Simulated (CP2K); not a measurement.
# Inner-shell spectrum of ethyl trifluoroacetate, part 2 of 3

Aim: the absorption lines of gas-phase ethyl trifluoroacetate (C K edge), atom by atom, and how they depend on functional, basis and the core-level correction. Measured (electron yield versus photon energy, reported in Influence of Selective Carbon 1s Excitation on Auger–Meitner Decay in the ESCA Molecule, pmc:11057383, 2024): COO carbon 1s → π* (here C4 (bonded to C and 2 O)) at 288.3 eV and CF3 carbon 1s → π* (here C6 (bonded to C and 3 F)) at 293.3 eV.

CP2K 2026.2; core excitations of ethyl trifluoroacetate by linear-response TDDFT with core-valence separation.

So far. Step 2 (Relaxing the start structure): The optimisation converged. Bond lengths (Å): C1–C2 1.511, C2–O3 1.475, O3–C4 1.349, C4–O5 1.215, C4–C6 1.559, C6–F7 1.369, C6–F8 1.351, C6–F9 1.365, C–H 1.097 to 1.099.

### 4. GW2X correction, C K edge

Level of this step: core excitations by linear-response TDDFT with core-valence separation, all-electron GAPW, PBEh(45%), GW2X correction of the core level (CP2K).

Changed: GW2X switched on. The orbitals of the earlier run with this functional and basis are copied in, so most of the SCF is skipped.

File run.inp:

```
&GLOBAL
  PROJECT mol
  RUN_TYPE ENERGY
  PRINT_LEVEL LOW
  PREFERRED_DIAG_LIBRARY SCALAPACK
&END GLOBAL
&FORCE_EVAL
  &DFT
    BASIS_SET_FILE_NAME EMSL_BASIS_SETS
    POTENTIAL_FILE_NAME POTENTIAL
    AUTO_BASIS RI_XAS MEDIUM
    CHARGE 0
    &MGRID
      CUTOFF 300
      REL_CUTOFF 50
      NGRIDS 5
    &END MGRID
    &QS
      METHOD GAPW
    &END QS
    &POISSON
      PERIODIC NONE
      PSOLVER WAVELET
    &END POISSON
    &SCF
      SCF_GUESS RESTART
      EPS_SCF 1.0E-07
      MAX_SCF 60
    &END SCF
    &XC
      &XC_FUNCTIONAL
        &HYB_GGA_XC_PBEH
          _BETA 0.45
        &END HYB_GGA_XC_PBEH
      &END XC_FUNCTIONAL
      &HF
        FRACTION 0.45
        &MEMORY
          MAX_MEMORY 3600
        &END MEMORY
      &END HF
    &END XC
    &XAS_TDP
      &DONOR_STATES
        DEFINE_EXCITED BY_INDEX
        ATOM_LIST 1 2 4 6
        STATE_TYPES 1s 1s 1s 1s
        N_SEARCH 9
        LOCALIZE
      &END DONOR_STATES
      TAMM_DANCOFF T
      N_EXCITED 30
      GRID C 150 200
      &KERNEL
        RI_REGION 3
        &XC_FUNCTIONAL
          &HYB_GGA_XC_PBEH
            _BETA 0.45
          &END HYB_GGA_XC_PBEH
        &END XC_FUNCTIONAL
        &EXACT_EXCHANGE
          FRACTION 0.45
        &END EXACT_EXCHANGE
      &END KERNEL
      &GW2X
      &END GW2X
    &END XAS_TDP
    &LOCALIZE
    &END LOCALIZE
  &END DFT
  &SUBSYS
    &CELL
      ABC 15 15 15
      PERIODIC NONE
    &END CELL
    &TOPOLOGY
      &CENTER_COORDINATES
      &END CENTER_COORDINATES
    &END TOPOLOGY
    &COORD
      C    -2.312911    0.367157    0.183847
      C    -1.151063   -0.475619   -0.289342
      O     0.097144    0.205102    0.104404
      C     1.220944   -0.452847   -0.247551
      O     1.307094   -1.509647   -0.840719
      C     2.457845    0.364123    0.236358
      F     2.448269    1.614050   -0.321869
      F     3.617401   -0.242073   -0.101509
      F     2.446165    0.485291    1.596196
      H    -3.251194   -0.124707   -0.108225
      H    -2.310174    0.476485    1.275461
      H    -2.294821    1.365347   -0.271045
      H    -1.133221   -0.597289   -1.380368
      H    -1.141478   -1.475374    0.164362
    &END COORD
    &KIND C
      BASIS_SET aug-cc-pVDZ
      POTENTIAL ALL
    &END KIND
    &KIND O
      BASIS_SET aug-cc-pVDZ
      POTENTIAL ALL
    &END KIND
    &KIND F
      BASIS_SET aug-cc-pVDZ
      POTENTIAL ALL
    &END KIND
    &KIND H
      BASIS_SET aug-cc-pVDZ
      POTENTIAL ALL
    &END KIND
  &END SUBSYS
&END FORCE_EVAL
```

On the command line:

```console
OMP_NUM_THREADS=2 cp2k.psmp -i run.inp -o run.out
```

Numbers of over 12 decimals in the logs are rounded to 6 here.

What it wrote:

```text
 [... SCF ...]
 Total energy:                                              -604.895175
 [...]
  # Start of calculations for donor state of type 1s for atom   2 of kind C
    The following localized MO(s) have been associated with the donor state(s)
    based on the overlap with the components of a minimal STO basis:
                                             Spin   MO index     overlap(sum)
                                                1          8          0.99221
    The next best overlap for spin 1 is 0.00000 for MO with index    1
    Mulliken population analysis retricted to the associated MO(s) yields:
                                                  Spin  MO index     charge
                                                     1         8      0.992
    - GW2X correction for donor MO with spin  1 and MO index    8:
                             iteration                convergence (eV)
                                     1                       11.389790
                                     2                        1.263298
                                     3                        0.007728
      Final GW2X shift for this donor MO (eV):   6.423569
    Calculations done:
    First singlet XAS excitation energy (eV):                291.443258
    Ionization potentials for XPS (GW2X):                    294.621965
  # Start of calculations for donor state of type 1s for atom   4 of kind C
    The following localized MO(s) have been associated with the donor state(s)
    based on the overlap with the components of a minimal STO basis:
                                             Spin   MO index     overlap(sum)
                                                1          7          1.00003
    The next best overlap for spin 1 is 0.00000 for MO with index    1
    Mulliken population analysis retricted to the associated MO(s) yields:
                                                  Spin  MO index     charge
                                                     1         7      1.001
    - GW2X correction for donor MO with spin  1 and MO index    7:
                             iteration                convergence (eV)
                                     1                       11.294010
[...]
Final GW2X shift for this donor MO (eV):   6.651451
    Calculations done:
    First singlet XAS excitation energy (eV):                290.141144
    Ionization potentials for XPS (GW2X):                    297.569906
  # Computing the RI 3-center Exchange integrals for batch    2(/   2) of 2 atoms of kind: C
  # Start of calculations for donor state of type 1s for atom   1 of kind C
    The following localized MO(s) have been associated with the donor state(s)
    based on the overlap with the components of a minimal STO basis:
                                             Spin   MO index     overlap(sum)
                                                1          9          0.99045
    The next best overlap for spin 1 is 0.00000 for MO with index    1
    Mulliken population analysis retricted to the associated MO(s) yields:
                                                  Spin  MO index     charge
                                                     1         9      0.990
    - GW2X correction for donor MO with spin  1 and MO index    9:
                             iteration                convergence (eV)
[...]
Final GW2X shift for this donor MO (eV):   6.531944
    Calculations done:
    First singlet XAS excitation energy (eV):                290.469152
    Ionization potentials for XPS (GW2X):                    292.863992
  # Start of calculations for donor state of type 1s for atom   6 of kind C
    The following localized MO(s) have been associated with the donor state(s)
    based on the overlap with the components of a minimal STO basis:
                                             Spin   MO index     overlap(sum)
                                                1          6          0.99802
    The next best overlap for spin 1 is 0.00000 for MO with index    1
    Mulliken population analysis retricted to the associated MO(s) yields:
                                                  Spin  MO index     charge
                                                     1         6      0.998
    - GW2X correction for donor MO with spin  1 and MO index    6:
                             iteration                convergence (eV)
[...]
2                        0.932413
                                     3                        0.003491
      Final GW2X shift for this donor MO (eV):   6.874049
    Calculations done:
    First singlet XAS excitation energy (eV):                295.764379
    Ionization potentials for XPS (GW2X):                    300.648156
  !===========================================================================!
  !     End of TDDFPT driven X-rays absorption spectroscopy calculations      !
  !===========================================================================!
 ENERGY| Total FORCE_EVAL ( QS ) energy [hartree]           -602.481426
```

Run time: 67 s. Hardware: 2 threads of Arm Neoverse V1, shared host; peak memory 3.8 GiB; 2 min of CPU time.

The closing ENERGY line (-602.481 Ha) differs from the SCF total energy (-604.895 Ha); it is printed after the GW2X step and isn't used here.

Against PBEh(45%) in aug-cc-pVDZ, the leading lines move by +6.54 eV (C1, to 291.27), +6.42 eV (C2, to 291.44), +6.65 eV (C4, to 290.14) and +6.87 eV (C6, to 295.76).

```csv
atom,GW2X shift (eV),core ionisation energy (eV),leading line (eV),term value (eV)
C1,6.53,292.86,291.27,1.59
C2,6.42,294.62,291.44,3.18
C4,6.65,297.57,290.14,7.43
C6,6.87,300.65,295.76,4.89
```

### 5. Another basis, C K edge

Changed: basis from aug-cc-pVDZ to pc-1.

File run.inp:

```
&GLOBAL
  PROJECT mol
  RUN_TYPE ENERGY
  PRINT_LEVEL LOW
  PREFERRED_DIAG_LIBRARY SCALAPACK
&END GLOBAL
&FORCE_EVAL
  &DFT
    BASIS_SET_FILE_NAME EMSL_BASIS_SETS
    POTENTIAL_FILE_NAME POTENTIAL
    AUTO_BASIS RI_XAS MEDIUM
    CHARGE 0
    &MGRID
      CUTOFF 300
      REL_CUTOFF 50
      NGRIDS 5
    &END MGRID
    &QS
      METHOD GAPW
    &END QS
    &POISSON
      PERIODIC NONE
      PSOLVER WAVELET
    &END POISSON
    &SCF
      SCF_GUESS ATOMIC
      EPS_SCF 1.0E-07
      MAX_SCF 60
    &END SCF
    &XC
      &XC_FUNCTIONAL
        &HYB_GGA_XC_PBEH
          _BETA 0.45
        &END HYB_GGA_XC_PBEH
      &END XC_FUNCTIONAL
      &HF
        FRACTION 0.45
        &MEMORY
          MAX_MEMORY 3600
        &END MEMORY
      &END HF
    &END XC
    &XAS_TDP
      &DONOR_STATES
        DEFINE_EXCITED BY_INDEX
        ATOM_LIST 1 2 4 6
        STATE_TYPES 1s 1s 1s 1s
        N_SEARCH 9
        LOCALIZE
      &END DONOR_STATES
      TAMM_DANCOFF T
      N_EXCITED 30
      GRID C 150 200
      &KERNEL
        RI_REGION 3
        &XC_FUNCTIONAL
          &HYB_GGA_XC_PBEH
            _BETA 0.45
          &END HYB_GGA_XC_PBEH
        &END XC_FUNCTIONAL
        &EXACT_EXCHANGE
          FRACTION 0.45
        &END EXACT_EXCHANGE
      &END KERNEL
    &END XAS_TDP
    &LOCALIZE
    &END LOCALIZE
  &END DFT
  &SUBSYS
    &CELL
      ABC 15 15 15
      PERIODIC NONE
    &END CELL
    &TOPOLOGY
      &CENTER_COORDINATES
      &END CENTER_COORDINATES
    &END TOPOLOGY
    &COORD
      C    -2.312911    0.367157    0.183847
      C    -1.151063   -0.475619   -0.289342
      O     0.097144    0.205102    0.104404
      C     1.220944   -0.452847   -0.247551
      O     1.307094   -1.509647   -0.840719
      C     2.457845    0.364123    0.236358
      F     2.448269    1.614050   -0.321869
      F     3.617401   -0.242073   -0.101509
      F     2.446165    0.485291    1.596196
      H    -3.251194   -0.124707   -0.108225
      H    -2.310174    0.476485    1.275461
      H    -2.294821    1.365347   -0.271045
      H    -1.133221   -0.597289   -1.380368
      H    -1.141478   -1.475374    0.164362
    &END COORD
    &KIND C
      BASIS_SET pc-1
      POTENTIAL ALL
    &END KIND
    &KIND O
      BASIS_SET pc-1
      POTENTIAL ALL
    &END KIND
    &KIND F
      BASIS_SET pc-1
      POTENTIAL ALL
    &END KIND
    &KIND H
      BASIS_SET pc-1
      POTENTIAL ALL
    &END KIND
  &END SUBSYS
&END FORCE_EVAL
```

What it wrote:

```text
 [... SCF ...]
 Total energy:                                              -604.676673
 [...]
  # Start of calculations for donor state of type 1s for atom   2 of kind C
    The following localized MO(s) have been associated with the donor state(s)
    based on the overlap with the components of a minimal STO basis:
                                             Spin   MO index     overlap(sum)
                                                1          8          0.99869
[...]
Mulliken population analysis retricted to the associated MO(s) yields:
                                                  Spin  MO index     charge
                                                     1         6      0.999
    Calculations done:
    First singlet XAS excitation energy (eV):                288.665216
  !===========================================================================!
  !     End of TDDFPT driven X-rays absorption spectroscopy calculations      !
  !===========================================================================!
 ENERGY| Total FORCE_EVAL ( QS ) energy [hartree]           -604.676673
```

Run time: 82 s. Hardware: 2 threads; peak memory 1.9 GiB; 2.2 min of CPU time.

Against PBEh(45%) in aug-cc-pVDZ, the leading lines move by +0.22 eV (C1, to 284.95), -0.29 eV (C2, to 284.73), -0.28 eV (C4, to 283.21) and -0.22 eV (C6, to 288.67); the strength of C1's goes from 0.0223 to 0.0335. The next line of C1 over the strength cut lies 0.14 eV higher, against 0.03.

```csv
atom,energy (eV),states,"strength, one atom"
C1 (bonded to C and 3 H),284.36,1,0.0126
,284.95,1,0.0335
,285.09,1,0.0378
,286.06,1,0.0063
"C2 (bonded to C, O and 2 H)",284.73,1,0.0693
,286.25,1,0.0137
,286.76,1,0.0432
,288.20,1,0.0017
C4 (bonded to C and 2 O),283.21,1,0.0780
,289.63,1,0.0155
,290.22,1,0.0032
,290.91,1,0.0327
C6 (bonded to C and 3 F),288.67,1,0.0424
,290.08,1,0.0964
,291.87,1,0.0925
,292.37,1,0.0736
```

### 6. Full TDDFT, C K edge

Changed: the Tamm–Dancoff approximation dropped. The orbitals of the earlier run with this functional and basis are copied in, so most of the SCF is skipped.

File run.inp:

```
&GLOBAL
  PROJECT mol
  RUN_TYPE ENERGY
  PRINT_LEVEL LOW
  PREFERRED_DIAG_LIBRARY SCALAPACK
&END GLOBAL
&FORCE_EVAL
  &DFT
    BASIS_SET_FILE_NAME EMSL_BASIS_SETS
    POTENTIAL_FILE_NAME POTENTIAL
    AUTO_BASIS RI_XAS MEDIUM
    CHARGE 0
    &MGRID
      CUTOFF 300
      REL_CUTOFF 50
      NGRIDS 5
    &END MGRID
    &QS
      METHOD GAPW
    &END QS
    &POISSON
      PERIODIC NONE
      PSOLVER WAVELET
    &END POISSON
    &SCF
      SCF_GUESS RESTART
      EPS_SCF 1.0E-07
      MAX_SCF 60
    &END SCF
    &XC
      &XC_FUNCTIONAL
        &HYB_GGA_XC_PBEH
          _BETA 0.45
        &END HYB_GGA_XC_PBEH
      &END XC_FUNCTIONAL
      &HF
        FRACTION 0.45
        &MEMORY
          MAX_MEMORY 3600
        &END MEMORY
      &END HF
    &END XC
    &XAS_TDP
      &DONOR_STATES
        DEFINE_EXCITED BY_INDEX
        ATOM_LIST 1 2 4 6
        STATE_TYPES 1s 1s 1s 1s
        N_SEARCH 9
        LOCALIZE
      &END DONOR_STATES
      TAMM_DANCOFF F
      N_EXCITED 30
      GRID C 150 200
      &KERNEL
        RI_REGION 3
        &XC_FUNCTIONAL
          &HYB_GGA_XC_PBEH
            _BETA 0.45
          &END HYB_GGA_XC_PBEH
        &END XC_FUNCTIONAL
        &EXACT_EXCHANGE
          FRACTION 0.45
        &END EXACT_EXCHANGE
      &END KERNEL
    &END XAS_TDP
    &LOCALIZE
    &END LOCALIZE
  &END DFT
  &SUBSYS
    &CELL
      ABC 15 15 15
      PERIODIC NONE
    &END CELL
    &TOPOLOGY
      &CENTER_COORDINATES
      &END CENTER_COORDINATES
    &END TOPOLOGY
    &COORD
      C    -2.312911    0.367157    0.183847
      C    -1.151063   -0.475619   -0.289342
      O     0.097144    0.205102    0.104404
      C     1.220944   -0.452847   -0.247551
      O     1.307094   -1.509647   -0.840719
      C     2.457845    0.364123    0.236358
      F     2.448269    1.614050   -0.321869
      F     3.617401   -0.242073   -0.101509
      F     2.446165    0.485291    1.596196
      H    -3.251194   -0.124707   -0.108225
      H    -2.310174    0.476485    1.275461
      H    -2.294821    1.365347   -0.271045
      H    -1.133221   -0.597289   -1.380368
      H    -1.141478   -1.475374    0.164362
    &END COORD
    &KIND C
      BASIS_SET aug-cc-pVDZ
      POTENTIAL ALL
    &END KIND
    &KIND O
      BASIS_SET aug-cc-pVDZ
      POTENTIAL ALL
    &END KIND
    &KIND F
      BASIS_SET aug-cc-pVDZ
      POTENTIAL ALL
    &END KIND
    &KIND H
      BASIS_SET aug-cc-pVDZ
      POTENTIAL ALL
    &END KIND
  &END SUBSYS
&END FORCE_EVAL
```

What it wrote:

```text
 [... SCF ...]
 Total energy:                                              -604.895175
 [...]
  # Start of calculations for donor state of type 1s for atom   2 of kind C
    The following localized MO(s) have been associated with the donor state(s)
    based on the overlap with the components of a minimal STO basis:
                                             Spin   MO index     overlap(sum)
                                                1          8          0.99221
[...]
Mulliken population analysis retricted to the associated MO(s) yields:
                                                  Spin  MO index     charge
                                                     1         6      0.998
    Calculations done:
    First singlet XAS excitation energy (eV):                288.888992
  !===========================================================================!
  !     End of TDDFPT driven X-rays absorption spectroscopy calculations      !
  !===========================================================================!
 ENERGY| Total FORCE_EVAL ( QS ) energy [hartree]           -604.895175
```

The job ended after 59 s (2 threads; peak memory 3.5 GiB; 1.8 min of CPU time).

Against PBEh(45%) in aug-cc-pVDZ, the leading lines stay where they were.

(Continued in part 3 of 3.)

[Banner, clock and machine lines of the logs are left out without a mark of their own.]

[Logs are printed without paths, hosts, clocks, repeated set-up lines and the standing remarks that a program may print on its own settings, such as how far it seeks lower states.]

[Hosts, paths, dates, database ids (printed as entryN), source tags and the programs' standing remarks are cut or masked in the printed files.]
